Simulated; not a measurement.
**The interstitial Cu_i (void) in ZnO (P6_3mc) at charge +2**

Aim: the structure, spin and electronic states of Cu_i (void) in ZnO (P6_3mc) with charge +2. The model is a cell of 72 host atoms with 1 Cu put in.

Main program and level: unnamed code; plane-wave PAW DFT, r2SCAN; relaxation and single points of a defect supercell at fixed charge in a uniform background.

## 1. Starting point

The cell holds 73 atoms: 36 Zn, 36 O and 1 Cu. Its edges and angles: a = 9.705 Å, b = 9.705 Å, c = 10.424 Å, α = 90.0°, β = 90.0°, γ = 120.0°. It derives from ZnO (space group P6_3mc). Nearest the centre at fractional (0.667, 0.667, 0.095): Cu73 at 0.00 Å, O68 at 2.11 Å, O60 at 2.11 Å, Zn66 at 2.11 Å, O36 at 2.11 Å, Zn58 at 2.11 Å, Zn34 at 2.11 Å, Zn65 at 2.47 Å. The cell carries charge +2.

Coordinates:

```xyz
73
Lattice="9.7047 0.0000 0.0000 -4.8523 8.4045 0.0000 0.0000 0.0000 10.4244" Properties=species:S:1:pos:R:3 pbc="T T T"
Zn    1.6174    0.9338    2.6083
Zn    0.0000    1.8677    0.0022
O     1.6174    0.9338    4.5862
O     0.0000    1.8677    1.9801
Zn    1.6174    0.9338    7.8205
Zn    0.0000    1.8677    5.2144
O     1.6174    0.9338    9.7984
O     0.0000    1.8677    7.1923
Zn    0.0000    3.7353    2.6083
Zn   -1.6174    4.6692    0.0022
O     0.0000    3.7353    4.5862
O    -1.6174    4.6692    1.9801
Zn    0.0000    3.7353    7.8205
Zn   -1.6174    4.6692    5.2144
O     0.0000    3.7353    9.7984
O    -1.6174    4.6692    7.1923
Zn   -1.6174    6.5368    2.6083
Zn   -3.2349    7.4707    0.0022
O    -1.6174    6.5368    4.5862
O    -3.2349    7.4707    1.9801
Zn   -1.6174    6.5368    7.8205
Zn   -3.2349    7.4707    5.2144
O    -1.6174    6.5368    9.7984
O    -3.2349    7.4707    7.1923
Zn    4.8523    0.9338    2.6083
Zn    3.2349    1.8677    0.0022
O     4.8523    0.9338    4.5862
O     3.2349    1.8677    1.9801
Zn    4.8523    0.9338    7.8205
Zn    3.2349    1.8677    5.2144
O     4.8523    0.9338    9.7984
O     3.2349    1.8677    7.1923
Zn    3.2349    3.7353    2.6083
Zn    1.6174    4.6692    0.0022
O     3.2349    3.7353    4.5862
O     1.6174    4.6692    1.9801
Zn    3.2349    3.7353    7.8205
Zn    1.6174    4.6692    5.2144
O     3.2349    3.7353    9.7984
O     1.6174    4.6692    7.1923
Zn    1.6174    6.5368    2.6083
Zn    0.0000    7.4707    0.0022
O     1.6174    6.5368    4.5862
O     0.0000    7.4707    1.9801
Zn    1.6174    6.5368    7.8205
Zn    0.0000    7.4707    5.2144
O     1.6174    6.5368    9.7984
O     0.0000    7.4707    7.1923
Zn    8.0872    0.9338    2.6083
Zn    6.4698    1.8677    0.0022
O     8.0872    0.9338    4.5862
O     6.4698    1.8677    1.9801
Zn    8.0872    0.9338    7.8205
Zn    6.4698    1.8677    5.2144
O     8.0872    0.9338    9.7984
O     6.4698    1.8677    7.1923
Zn    6.4698    3.7353    2.6083
Zn    4.8523    4.6692    0.0022
O     6.4698    3.7353    4.5862
O     4.8523    4.6692    1.9801
Zn    6.4698    3.7353    7.8205
Zn    4.8523    4.6692    5.2144
O     6.4698    3.7353    9.7984
O     4.8523    4.6692    7.1923
Zn    4.8523    6.5368    2.6083
Zn    3.2349    7.4707    0.0022
O     4.8523    6.5368    4.5862
O     3.2349    7.4707    1.9801
Zn    4.8523    6.5368    7.8205
Zn    3.2349    7.4707    5.2144
O     4.8523    6.5368    9.7984
O     3.2349    7.4707    7.1923
Cu    3.2349    5.6030    0.9911
```

Screening for the image-charge correction: ε∞ = (5.30, 5.30, 5.34), ε0 = (10.07, 10.07, 10.93), from a response run on this crystal (DFPT, PBEsol) at that run's own cell.

The cell's shortest repeat is 9.7 Å.

The run is spin-polarised, with the moment locked to 1 μB.

## 2. Geometry, r2SCAN

Random displacements of about 0.05 Å break the site symmetry at the start, so that the relaxation can reach a distorted minimum if there is one. Forces are taken at one point at (¼, ¼, ¼). The cell holds 2 electrons fewer than the neutral one, with a uniform background that keeps it neutral on the whole. The electron count is odd, so at least one spin is unpaired; this run locks the moment at 1 μB.

Contents of qp2_M1.relax/input.yaml:

```yaml
crystal:
  lattice:
    - [3.23489549, 0.0, 0.0]
    - [-1.61744775, 2.80150168, 0.0]
    - [0.0, 0.0, 5.2122085]
  atoms:
    - { symbol: Zn, position: [0.66666667, 0.33333333, 0.50041752] }
    - { symbol: Zn, position: [0.33333333, 0.66666667, 0.00041752] }
    - { symbol: O, position: [0.66666667, 0.33333333, 0.87989248] }
    - { symbol: O, position: [0.33333333, 0.66666667, 0.37989248] }
  supercell: [3, 3, 2]
  defects:
    - { interstitial: { symbol: Cu, position: [0.666667, 0.666667, 0.095078] } }
total_charge: 2
basis:
  ecutwfc: 500
  xc_grid: 2
hamiltonian:
  xc: r2scan
  pseudopotentials: { kind: paw, paw: { folder: soft_1 } }
kpoints:
  mp_grid: { grid: [1, 1, 1], shift: [0.25, 0.25, 0.25] }
magnetization:
  spin_polarized: true
  initial_magnetization: 1
  spin_locking: { lock_magnetization: hard }
scf:
  occupations: { method: fixed }
  max_iter: 80
output:
  forces: true
  charged_corrections: { epsilon: [5.3, 5.3, 5.34], static_epsilon: [10.07, 10.07, 10.93] }
relax:
  f_tol: 0.02
  max_steps: 80
  random_displacement: { amplitude: 0.05, seed: 5910 }
checkpoint:
  write: "../qp2_M1.relax.run"
  compress: false
  write_wavefunctions: true
  write_every: 100000
```

Run with:

```console
$ dft run input.yaml --threads 4 --pin off --max-ram 15073MiB --backend cpu --events-out ev --progress --plain --runs-dir out
```

Numbers of over 12 decimals in the logs are rounded to 6 here.

Log:

```text
[... repeated set-up lines and file paths are left out, and long positions are rounded to six places ...]
Warning: This run holds its total moment fixed (magnetization.spin_locking.lock_magnetization: hard) and mixes its density by anderson or broyden (scf.mixing.algorithm, typed or taken by auto). [...]
Engine: dft, aarch64-unknown-linux-gnu
Pseudopotentials: kind: paw
Pseudopotential: Zn, paw, valence charge 12, recommended cutoff 500 eV (meta_gga), soft_1/Zn.paw
Pseudopotential: O, paw, valence charge 6, recommended cutoff 500 eV (meta_gga), soft_1/O.paw
Pseudopotential: Cu, paw, valence charge 19, recommended cutoff 500 eV (meta_gga), soft_1/Cu.paw
Functional definition: r2SCAN
  parameter k0 = 0.174
  parameter k1 = 0.065
  parameter a1 = 4.9479
  exchange = r2scan_x(k0 = k0, k1 = k1, a1 = a1)
  correlation = r2scan_c
Crystal: 73 atoms, lattice volume = 850.248 Å³
Basis set: ecut = 500 eV, 21561 PW (Γ), exchange–correlation on 144×144×160 points (8 copies of the dense FFT grid, shifted against one another)
Bands: 406, of which v1, the nominal top of the filled ones, is band 333 counted from 1 (332 counted from 0)
Symmetry: 1 space group operations
k-points: 1
Non-local potential: Zn, projectors of the file, l = 0: 2, l = 1: 2, l = 2: 3, l = 3: 1
Non-local potential: O, projectors of the file, l = 0: 2, l = 1: 2, l = 2: 1
Non-local potential: Cu, projectors of the file, l = 0: 3, l = 1: 2, l = 2: 3, l = 3: 1
PAW form: soft (Blöchl's): semilocal exchange-correlation on the pseudo side does not see the compensation charge
PAW frozen core: Zn, regenerated for the run's functional (the file was generated under x = pbe(κ = 0.804, μ = 0.219515), c = pbe(β = 0.066725))
PAW frozen core: O, regenerated for the run's functional (the file was generated under x = pbe(κ = 0.804, μ = 0.219515), c = pbe(β = 0.066725))
PAW frozen core: Cu, regenerated for the run's functional (the file was generated under x = pbe(κ = 0.804, μ = 0.219515), c = pbe(β = 0.066725))
PAW one-centre angular grid: Zn, 590 points (default); XC on 160 Gauss nodes
PAW one-centre angular grid: O, 302 points (default); XC on 160 Gauss nodes
PAW one-centre angular grid: Cu, 590 points (default); XC on 160 Gauss nodes
Initial density: superposition of atomic densities (chi_scale 0.1, normalization cell, long waves kept (reshape's long-wave potential 0.31 eV rms))
Starting moments: Σ|m| = 1 μB on 73 of 73 sites
Initial wavefunctions: pseudopotential atomic-orbital guess
Functional: x = r2scan, c = r2scan; τ floored in thin density (d = 2e-4 eV/Å³)
SCF iter   1: F=—  HF=-146884.921316 eV  |F-HF|=—  |Δ(HF+E_count)|=         —  Δρ=7.00e-2 (↑6.83e-2 ↓7.00e-2)  dr2=8.97e1  dr2_τ=3.54e-1  dr2_m=4.66e-2  M=1.000 μB ∫|m|=1.064 μB  β_m=1.20  ethr=3.10e-3  ⟨swp⟩=4.0  Hψ=2954  notcnv=0  defer=142
preconditioner: auto → Resta (q_TF=auto, 2.619 Å⁻¹)  ε∞=5.8  [insulator: Δε(μ)=0.076 eV  Ē_g=14.905 eV  n_scr=242 (ndim 8)  ℏωp=32.6 eV  f_vac=0.000  ε∞_Penn≈5.8]
spin=Collinear: Resta preconditioning applied to the charge; magnetization (m = ρ↑ − ρ↓) channel mixes plain (no charge-response kernel on spin).
SCF iter   2: F=—  HF=-146863.894944 eV  |F-HF|=—  |Δ(HF+E_count)|=    2.10e1  Δρ=3.63e-2 (↑3.63e-2 ↓3.55e-2)  dr2=2.83e1  dr2_τ=9.75e-2  dr2_m=2.70e-3  M=1.000 μB ∫|m|=1.195 μB  β_m=1.20  ethr=3.10e-3  ⟨swp⟩=2.0  Hψ=1560  notcnv=0  defer=140  κ⁻¹=1.0e0(r=1)
SCF iter   3: F=—  HF=-146859.715191 eV  |F-HF|=—  |Δ(HF+E_count)|=    4.18e0  Δρ=9.50e-3 (↑9.31e-3 ↓9.50e-3)  dr2=3.42e0  dr2_τ=1.79e-2  dr2_m=1.78e-3  M=1.000 μB ∫|m|=1.241 μB  β_m=1.20  ethr=3.10e-3  ⟨swp⟩=2.0  Hψ=1455  notcnv=0  defer=141  κ⁻¹=1.6e-2(r=2)
SCF iter   4: F=—  HF=-146859.183219 eV  |F-HF|=—  |Δ(HF+E_count)|=   5.32e-1  Δρ=5.28e-3 (↑4.78e-3 ↓5.28e-3)  dr2=6.46e-1  dr2_τ=8.56e-3  dr2_m=4.81e-3  M=1.000 μB ∫|m|=1.223 μB  β_m=1.20  ethr=5.14e-4  ⟨swp⟩=2.0  Hψ=1517  notcnv=0  defer=143  κ⁻¹=9.5e-3(r=3)
SCF iter   5: F=—  HF=-146859.675194 eV  |F-HF|=—  |Δ(HF+E_count)|=   4.92e-1  Δρ=9.58e-3 (↑4.45e-3 ↓9.58e-3)  dr2=1.08e0  dr2_τ=3.57e-3  dr2_m=9.70e-2  M=1.000 μB ∫|m|=1.250 μB  β_m=1.20  ethr=9.71e-5  ⟨swp⟩=3.0  Hψ=1306  notcnv=0  defer=143  κ⁻¹=7.0e-3(r=4)
SCF iter   6: F=—  HF=-146859.675847 eV  |F-HF|=—  |Δ(HF+E_count)|=   6.54e-4  Δρ=9.81e-3 (↑4.48e-3 ↓9.81e-3)  dr2=1.13e0  dr2_τ=3.71e-3  dr2_m=1.04e-1  M=1.000 μB ∫|m|=1.250 μB  β_m=1.20  ethr=9.71e-5  ⟨swp⟩=1.0  Hψ=674  notcnv=0  defer=142  κ⁻¹=1.7e-6(r=5)
SCF iter   7: F=—  HF=-146859.797356 eV  |F-HF|=—  |Δ(HF+E_count)|=   1.22e-1  Δρ=2.76e-3 (↑2.51e-3 ↓2.76e-3)  dr2=1.11e-1  dr2_τ=1.33e-3  dr2_m=2.23e-3  M=1.000 μB ∫|m|=1.244 μB  β_m=1.20  ethr=9.71e-5  ⟨swp⟩=3.0  Hψ=1304  notcnv=0  defer=143  κ⁻¹=5.6e-7(r=6)
SCF iter   8: F=—  HF=-146859.774874 eV  |F-HF|=—  |Δ(HF+E_count)|=   2.25e-2  Δρ=3.54e-3 (↑8.21e-4 ↓3.54e-3)  dr2=1.36e-1  dr2_τ=5.88e-4  dr2_m=2.06e-2  M=1.000 μB ∫|m|=1.231 μB  β_m=1.20  ethr=1.67e-5  ⟨swp⟩=2.0  Hψ=1519  notcnv=0  defer=143  κ⁻¹=4.7e-7(r=7)
SCF iter   9: F=—  HF=-146859.774432 eV  |F-HF|=—  |Δ(HF+E_count)|=   4.42e-4  Δρ=3.18e-3 (↑5.42e-4 ↓3.18e-3)  dr2=8.91e-2  dr2_τ=2.52e-4  dr2_m=1.85e-2  M=1.000 μB ∫|m|=1.222 μB  β_m=1.20  ethr=1.67e-5  ⟨swp⟩=2.0  Hψ=678  notcnv=0  defer=143  κ⁻¹=3.4e-7(r=8)
SCF iter  10: F=—  HF=-146859.777502 eV  |F-HF|=—  |Δ(HF+E_count)|=   3.07e-3  Δρ=3.01e-3 (↑6.02e-4 ↓3.01e-3)  dr2=9.01e-2  dr2_τ=1.80e-4  dr2_m=1.35e-2  M=1.000 μB ∫|m|=1.223 μB  β_m=1.20  ethr=1.34e-5  ⟨swp⟩=2.0  Hψ=678  notcnv=0  defer=143  κ⁻¹=6.9e-7(r=8)
SCF iter  11: F=—  HF=-146859.779336 eV  |F-HF|=—  |Δ(HF+E_count)|=   1.83e-3  Δρ=2.18e-3 (↑3.52e-4 ↓2.18e-3)  dr2=4.61e-2  dr2_τ=9.21e-5  dr2_m=7.46e-3  M=1.000 μB ∫|m|=1.226 μB  β_m=1.20  ethr=1.34e-5  ⟨swp⟩=2.0  Hψ=678  notcnv=0  defer=139  κ⁻¹=4.8e-6(r=8)
SCF iter  12: F=—  HF=-146859.779970 eV  |F-HF|=—  |Δ(HF+E_count)|=   6.34e-4  Δρ=1.05e-3 (↑2.14e-4 ↓1.05e-3)  dr2=1.13e-2  dr2_τ=2.73e-5  dr2_m=1.65e-3  M=1.000 μB ∫|m|=1.228 μB  β_m=1.20  ethr=6.93e-6  ⟨swp⟩=2.0  Hψ=686  notcnv=0  defer=143  κ⁻¹=4.0e-6(r=8)
SCF iter  13: F=—  HF=-146859.779493 eV  |F-HF|=—  |Δ(HF+E_count)|=   4.77e-4  Δρ=4.09e-4 (↑9.11e-5 ↓4.09e-4)  dr2=1.67e-3  dr2_τ=5.83e-6  dr2_m=2.61e-4  M=1.000 μB ∫|m|=1.229 μB  β_m=1.20  ethr=1.69e-6  ⟨swp⟩=1.0  Hψ=674  notcnv=0  defer=138  κ⁻¹=5.1e-6(r=8)
SCF iter  14: F=—  HF=-146859.780133 eV  |F-HF|=—  |Δ(HF+E_count)|=   6.40e-4  Δρ=9.12e-5 (↑6.28e-5 ↓9.12e-5)  dr2=1.05e-4  dr2_τ=6.95e-7  dr2_m=8.70e-6  M=1.000 μB ∫|m|=1.231 μB  β_m=1.20  ethr=2.51e-7  ⟨swp⟩=2.0  Hψ=1047  notcnv=0  defer=138  κ⁻¹=8.3e-6(r=8)
[...]
SCF iter   4: F=—  HF=-146862.672425 eV  |F-HF|=—  |Δ(HF+E_count)|=   1.08e-4  Δρ=6.95e-5 (↑6.95e-5 ↓6.30e-5)  dr2=5.89e-5  dr2_τ=5.25e-7  dr2_m=4.18e-6  M=1.000 μB ∫|m|=1.145 μB  β_m=1.20  ethr=9.26e-8  ⟨swp⟩=2.0  Hψ=1333  notcnv=0  defer=134  κ⁻¹=1.1e-2(r=3)
SCF iter   5: F=—  HF=-146862.673169 eV  |F-HF|=—  |Δ(HF+E_count)|=   7.43e-4  Δρ=2.03e-5 (↑2.02e-5 ↓2.03e-5)  dr2=1.21e-5  dr2_τ=8.65e-8  dr2_m=2.10e-8  M=1.000 μB ∫|m|=1.145 μB  β_m=1.20  ethr=8.85e-9  ⟨swp⟩=2.0  Hψ=1333  notcnv=0  defer=134  κ⁻¹=7.0e-4(r=4)
SCF iter   6: F=—  HF=-146862.673172 eV  |F-HF|=—  |Δ(HF+E_count)|=   3.22e-6  Δρ=1.13e-5 (↑1.11e-5 ↓1.13e-5)  dr2=5.00e-6  dr2_τ=2.34e-8  dr2_m=8.61e-9  M=1.000 μB ∫|m|=1.145 μB  β_m=1.20  ethr=1.82e-9  ⟨swp⟩=2.0  Hψ=1293  notcnv=0  defer=134  κ⁻¹=8.9e-5(r=5)
SCF iter   7: F=—  HF=-146862.673172 eV  |F-HF|=—  |Δ(HF+E_count)|=   4.48e-7  Δρ=4.67e-6 (↑3.45e-6 ↓4.67e-6)  dr2=4.18e-7  dr2_τ=4.19e-9  dr2_m=2.87e-8  M=1.000 μB ∫|m|=1.145 μB  β_m=1.20  ethr=7.53e-10  ⟨swp⟩=2.0  Hψ=1342  notcnv=0  defer=134  κ⁻¹=2.8e-5(r=6)
SCF iter   8: F=—  HF=-146862.673172 eV  |F-HF|=—  |Δ(HF+E_count)|=   2.47e-8  Δρ=3.98e-6 (↑3.20e-6 ↓3.98e-6)  dr2=1.55e-7  dr2_τ=1.60e-9  dr2_m=4.22e-9  M=1.000 μB ∫|m|=1.145 μB  β_m=1.20  ethr=1.50e-11  ⟨swp⟩=4.0  Hψ=2199  notcnv=0  κ⁻¹=1.1e-5(r=7)
SCF iter   9: F=-146862.673172 eV  HF=-146862.673172 eV  |F-HF|=6.55e-8  |Δ(HF+E_count)|=   9.51e-8  Δρ=2.52e-6 (↑2.47e-6 ↓2.52e-6)  dr2=8.44e-8  dr2_τ=6.92e-10  dr2_m=2.39e-10  M=1.000 μB ∫|m|=1.145 μB  ethr=1.50e-11  ⟨swp⟩=3.0  Hψ=2140  notcnv=0
SCF 14 converged in 9 iterations: F = -146862.673172 eV  dr2 = 8.44e-8
relax step  14: F+E_penalty+E_count = -146862.67317243 eV  Δ(F+E_penalty+E_count) = -5.211e-4 eV  max|allowed force component| = 1.015e-2 eV/Å  Δτ_max = 0.0086 Å  (9 SCF iters, accepted)
NSCF: frozen V_eff on 1 k-points
the band table was solved once a step of the walk had ended and its energy, with any forces and stress, was formed, with the checks that follow a solve (3114 applications of the Hamiltonian). They found nothing against the state; [...]
iter 1 solved again at ethr=1.27e-11 eV; its pass at ethr=3.10e-3 eV (dr2=8.45e-8 eV) is discarded
SCF iter   1: F=—  HF=-146862.673172 eV  |F-HF|=—  |Δ(HF+E_count)|=         —  Δρ=2.52e-6 (↑2.47e-6 ↓2.52e-6)  dr2=8.43e-8  dr2_τ=6.91e-10  dr2_m=2.39e-10  M=1.000 μB ∫|m|=1.145 μB  β_m=1.20  ethr=1.27e-11  ⟨swp⟩=1.0  Hψ=2254  notcnv=0
SCF iter   2: F=-146862.673172 eV  HF=-146862.673172 eV  |F-HF|=3.52e-8  |Δ(HF+E_count)|=   3.64e-8  Δρ=1.93e-6 (↑1.84e-6 ↓1.93e-6)  dr2=5.28e-8  dr2_τ=4.01e-10  dr2_m=4.88e-11  M=1.000 μB ∫|m|=1.145 μB  ethr=1.27e-11  ⟨swp⟩=3.0  Hψ=1493  notcnv=0
SCF 15 converged in 2 iterations: F = -146862.673172 eV  dr2 = 5.28e-8
NSCF: frozen V_eff on 1 k-points
the band table was solved once a step of the walk had ended and its energy, with any forces and stress, was formed, with the checks that follow a solve (2276 applications of the Hamiltonian). They found nothing against the state; [...]
SCF converged after 2 iterations
Stability not checked: this state was not tested for a lower state beside it, because the mixer in use, unlike msr1, does not test its closes by its own steps (another_mixer; see scf.mixing.algorithm and scf.lower_state_search)
Magnetization: 1.0000 μB (333.0000 up, 332.0000 down)
Absolute magnetization: 1.1445 μB (∫|ρ↑−ρ↓|, with the PAW one-centre terms)
Spin contamination: 0.0022 ħ² per cell (⟨S²⟩ above its minimum at these occupations)
Per-site moments (μB) at R_I (Å): [(0.00013943, 0.810748), (0.000256249, 0.805836), (0.00031466, 0.808916), [... 70 left out ...]
Free energy (F): -146862.673172 eV
Harris-Foulkes:  -146862.673172 eV  (|F-HF|=3.52e-8)
Internal energy: -146862.673172 eV  (E = F + TS)
E sigma→0 (E₀):  -146862.673172 eV
Fermi energy:    7.028405 (↑ 7.018904, ↓ 7.028405) eV
--- Per-component energies (eV) ---
  E_band       = 449.656379
  E_kinetic    = 11574.794333
  E_local      = -86151.689953  (includes V_loc(G=0)·N_el)
  E_nonlocal   = 32695.042575
  E_hartree    = 32891.799376
  E_xc         = -5091.476397
  E_vxc        = -5553.018222  (∫ρ·V_xc dr)
  E_paw        = -76822.660791  (= ΣΔE_a)
  E_vpaw       = -18225.842959  (= ΣTr[D̂ρ^β])
  E_aug_tail   = 0.012176  (compensation charges beyond the density's cutoff)
  E_vtau       = 326.764584  (kinetic-family band-sum trace: ∫τ·v_τ [+ j·A + Jᵃ·Aᵃ] dr)
  E_ewald      = -55950.469298
  E_core_change = -8.025194  (= ΣΔE_core)
  E_smearing   = -0.000000  (= −TS)
  E_closure    = -0.000000  (closes the sum)
  E_deformation_potential = 28.876666  (in the stress; not in F)
  Σ components = -146862.673172   (vs F -146862.673172, Δ=0.00e0)
--- Forces (eV/Å), atoms counted from 1 ---
  atom   1  Zn    -0.00148278     0.00043514    -0.00037459
  atom   2  Zn     0.00164414     0.00079695    -0.00262929
  [... 30 atoms left out ...]
  atom  33  Zn    -0.00156350     0.00031995    -0.00099959
  atom  34  Zn     0.00028554     0.00037535     0.00189515
  [... 1 atom left out ...]
  atom  36  O      0.00246699    -0.00230920     0.00430999
  [... 4 atoms left out ...]
  atom  41  Zn     0.00264504    -0.00251785    -0.00167221
  [... 16 atoms left out ...]
  atom  58  Zn     0.00089284     0.00300670    -0.00033271
  [... 1 atom left out ...]
  atom  60  O     -0.00266003    -0.00166800     0.00998287
  [... 4 atoms left out ...]
  atom  65  Zn    -0.00028342    -0.00156684    -0.00096987
  atom  66  Zn     0.00235148    -0.00279927    -0.00339986
  [... 1 atom left out ...]
  atom  68  O     -0.00123786     0.00026462     0.00170352
  [... 4 atoms left out ...]
  atom  73  Cu     0.00286486    -0.00171146    -0.00495104
  max |Σ_I F_I| component: 1.24e-2 eV/Å
--- Charged-cell corrections in eV (Makov–Payne, q = +2.000 e, ε = [10.070, 10.070, 10.930]) ---
  F (periodic)     = -146862.673172  (uncorrected; the corrections below are reported, never added to it)
  E_corr1          = +0.837245  (monopole, q²α_M/2ε̄L, of the cell on which ε is isotropic)
  F Makov-Payne    = -146861.835927  (F + E_corr1; no measured alignment; for a localised charge, not one spread in a band: unchecked)
  no potential alignment in this run, which stands beside a crystal: run the host's input off dft write-host-input, and read the two finished runs by dft place-levels (neither reads a slab, a wire or a sheet, whose cell leaves a vacuum)
--- Band table (eV) ---
  k-point 0 ↑: bands = ["-109.7358", "-66.3516", "-65.3009", "-65.0208", [... 398 left out ...] "17.9275", "17.9898", "18.0660", "18.1422"]
  k-point 0 ↓: bands = ["-108.7064", "-64.6530", "-64.5541", "-64.5041", [... 398 left out ...] "17.9327", "17.9974", "18.0724", "18.1482"]
--- Relaxed structure (14 steps of the walk, 12 accepted, 0 SCFs on fresh bases) ---
  F+E_penalty+E_count = -146862.67317243 eV   max|allowed force component| = 1.015e-2 eV/Å
  atoms:
    - { symbol: Zn, position: [0.222017, 0.111984, 0.250581] }
    - { symbol: Zn, position: [0.112734, 0.221272, 0.001005] }
    [... 30 atoms left out ...]
    - { symbol: Zn, position: [0.542684, 0.430023, 0.262337] }
    - { symbol: Zn, position: [0.416111, 0.528338, -0.016948] }
    [... 1 atom left out ...]
    - { symbol: O, position: [0.445786, 0.556003, 0.186868] }
    [... 4 atoms left out ...]
    - { symbol: Zn, position: [0.550356, 0.784680, 0.264036] }
    [... 16 atoms left out ...]
    - { symbol: Zn, position: [0.785120, 0.547292, -0.018994] }
    [... 1 atom left out ...]
    - { symbol: O, position: [0.764921, 0.569106, 0.183112] }
    [... 4 atoms left out ...]
    - { symbol: Zn, position: [0.903836, 0.791672, 0.262358] }
    - { symbol: Zn, position: [0.805261, 0.918522, -0.016114] }
    [... 1 atom left out ...]
    - { symbol: O, position: [0.778776, 0.889543, 0.187120] }
    [... 4 atoms left out ...]
    - { symbol: Cu, position: [0.661294, 0.672728, 0.094579] }
```

It took 18 min on 4 threads of Arm Neoverse V2, shared host; peak memory 5.2 GiB.

Relaxation path:

```csv
step,energy less that of the first step (eV),largest force component (eV/Å)
1,0.0000,3.4510
2,-1.4837,1.8855
3,-2.7713,0.4209
4,-2.7307,0.7413
5,-2.8575,0.0759
6,-2.8686,0.2151
7,-2.8760,0.1321
8,-2.8825,0.0453
9,-2.8783,0.2811
10,-2.8866,0.0405
11,-2.8881,0.1228
12,-2.8916,0.0389
13,-2.8924,0.0262
14,-2.8929,0.0102
```

Relaxation steps 4, 9 were tried and not accepted.

The atoms that moved most (Å, from the sites as typed, ahead of the random displacement, the mean shift of all atoms taken out):

```csv
atom,dx,dy,dz,length
Zn34,-0.144,-0.232,-0.180,0.327
Zn66,0.122,0.246,-0.171,0.324
O47,0.179,-0.105,0.187,0.280
Zn58,0.110,-0.073,-0.201,0.241
O60,-0.191,0.111,-0.072,0.233
Zn65,0.077,0.114,0.126,0.186
Zn33,-0.056,-0.124,0.125,0.185
Zn41,-0.085,0.055,0.143,0.175
```

The largest force component ends at 0.0102 eV/Å, within the tolerance of 0.02 eV/Å. The energy fell by 2.89 eV, counted from the randomly displaced start.

Neighbours of Cu73 at the end:

```csv
atom,distance (Å)
O60,1.971
O36,2.053
O68,2.064
O47,2.116
Zn66,2.375
Zn34,2.375
Zn58,2.406
O71,2.499
O39,2.517
```

(Part 1 of 2 ends here.)

[Logs are printed without paths, hosts, clocks, repeated set-up lines and the standing remarks that a program may print on its own settings, such as how far it seeks lower states.]

[Hosts, paths, dates, database ids (printed as entryN), source tags and the programs' standing remarks are cut or masked in the printed files.]

[A defect's name tells the site on which it was built; relaxed atoms can leave that site.]

[For some hosts the program warned that the k-mesh of the response run may be too coarse for force constants and the static dielectric constant; such warnings are not shown here.]
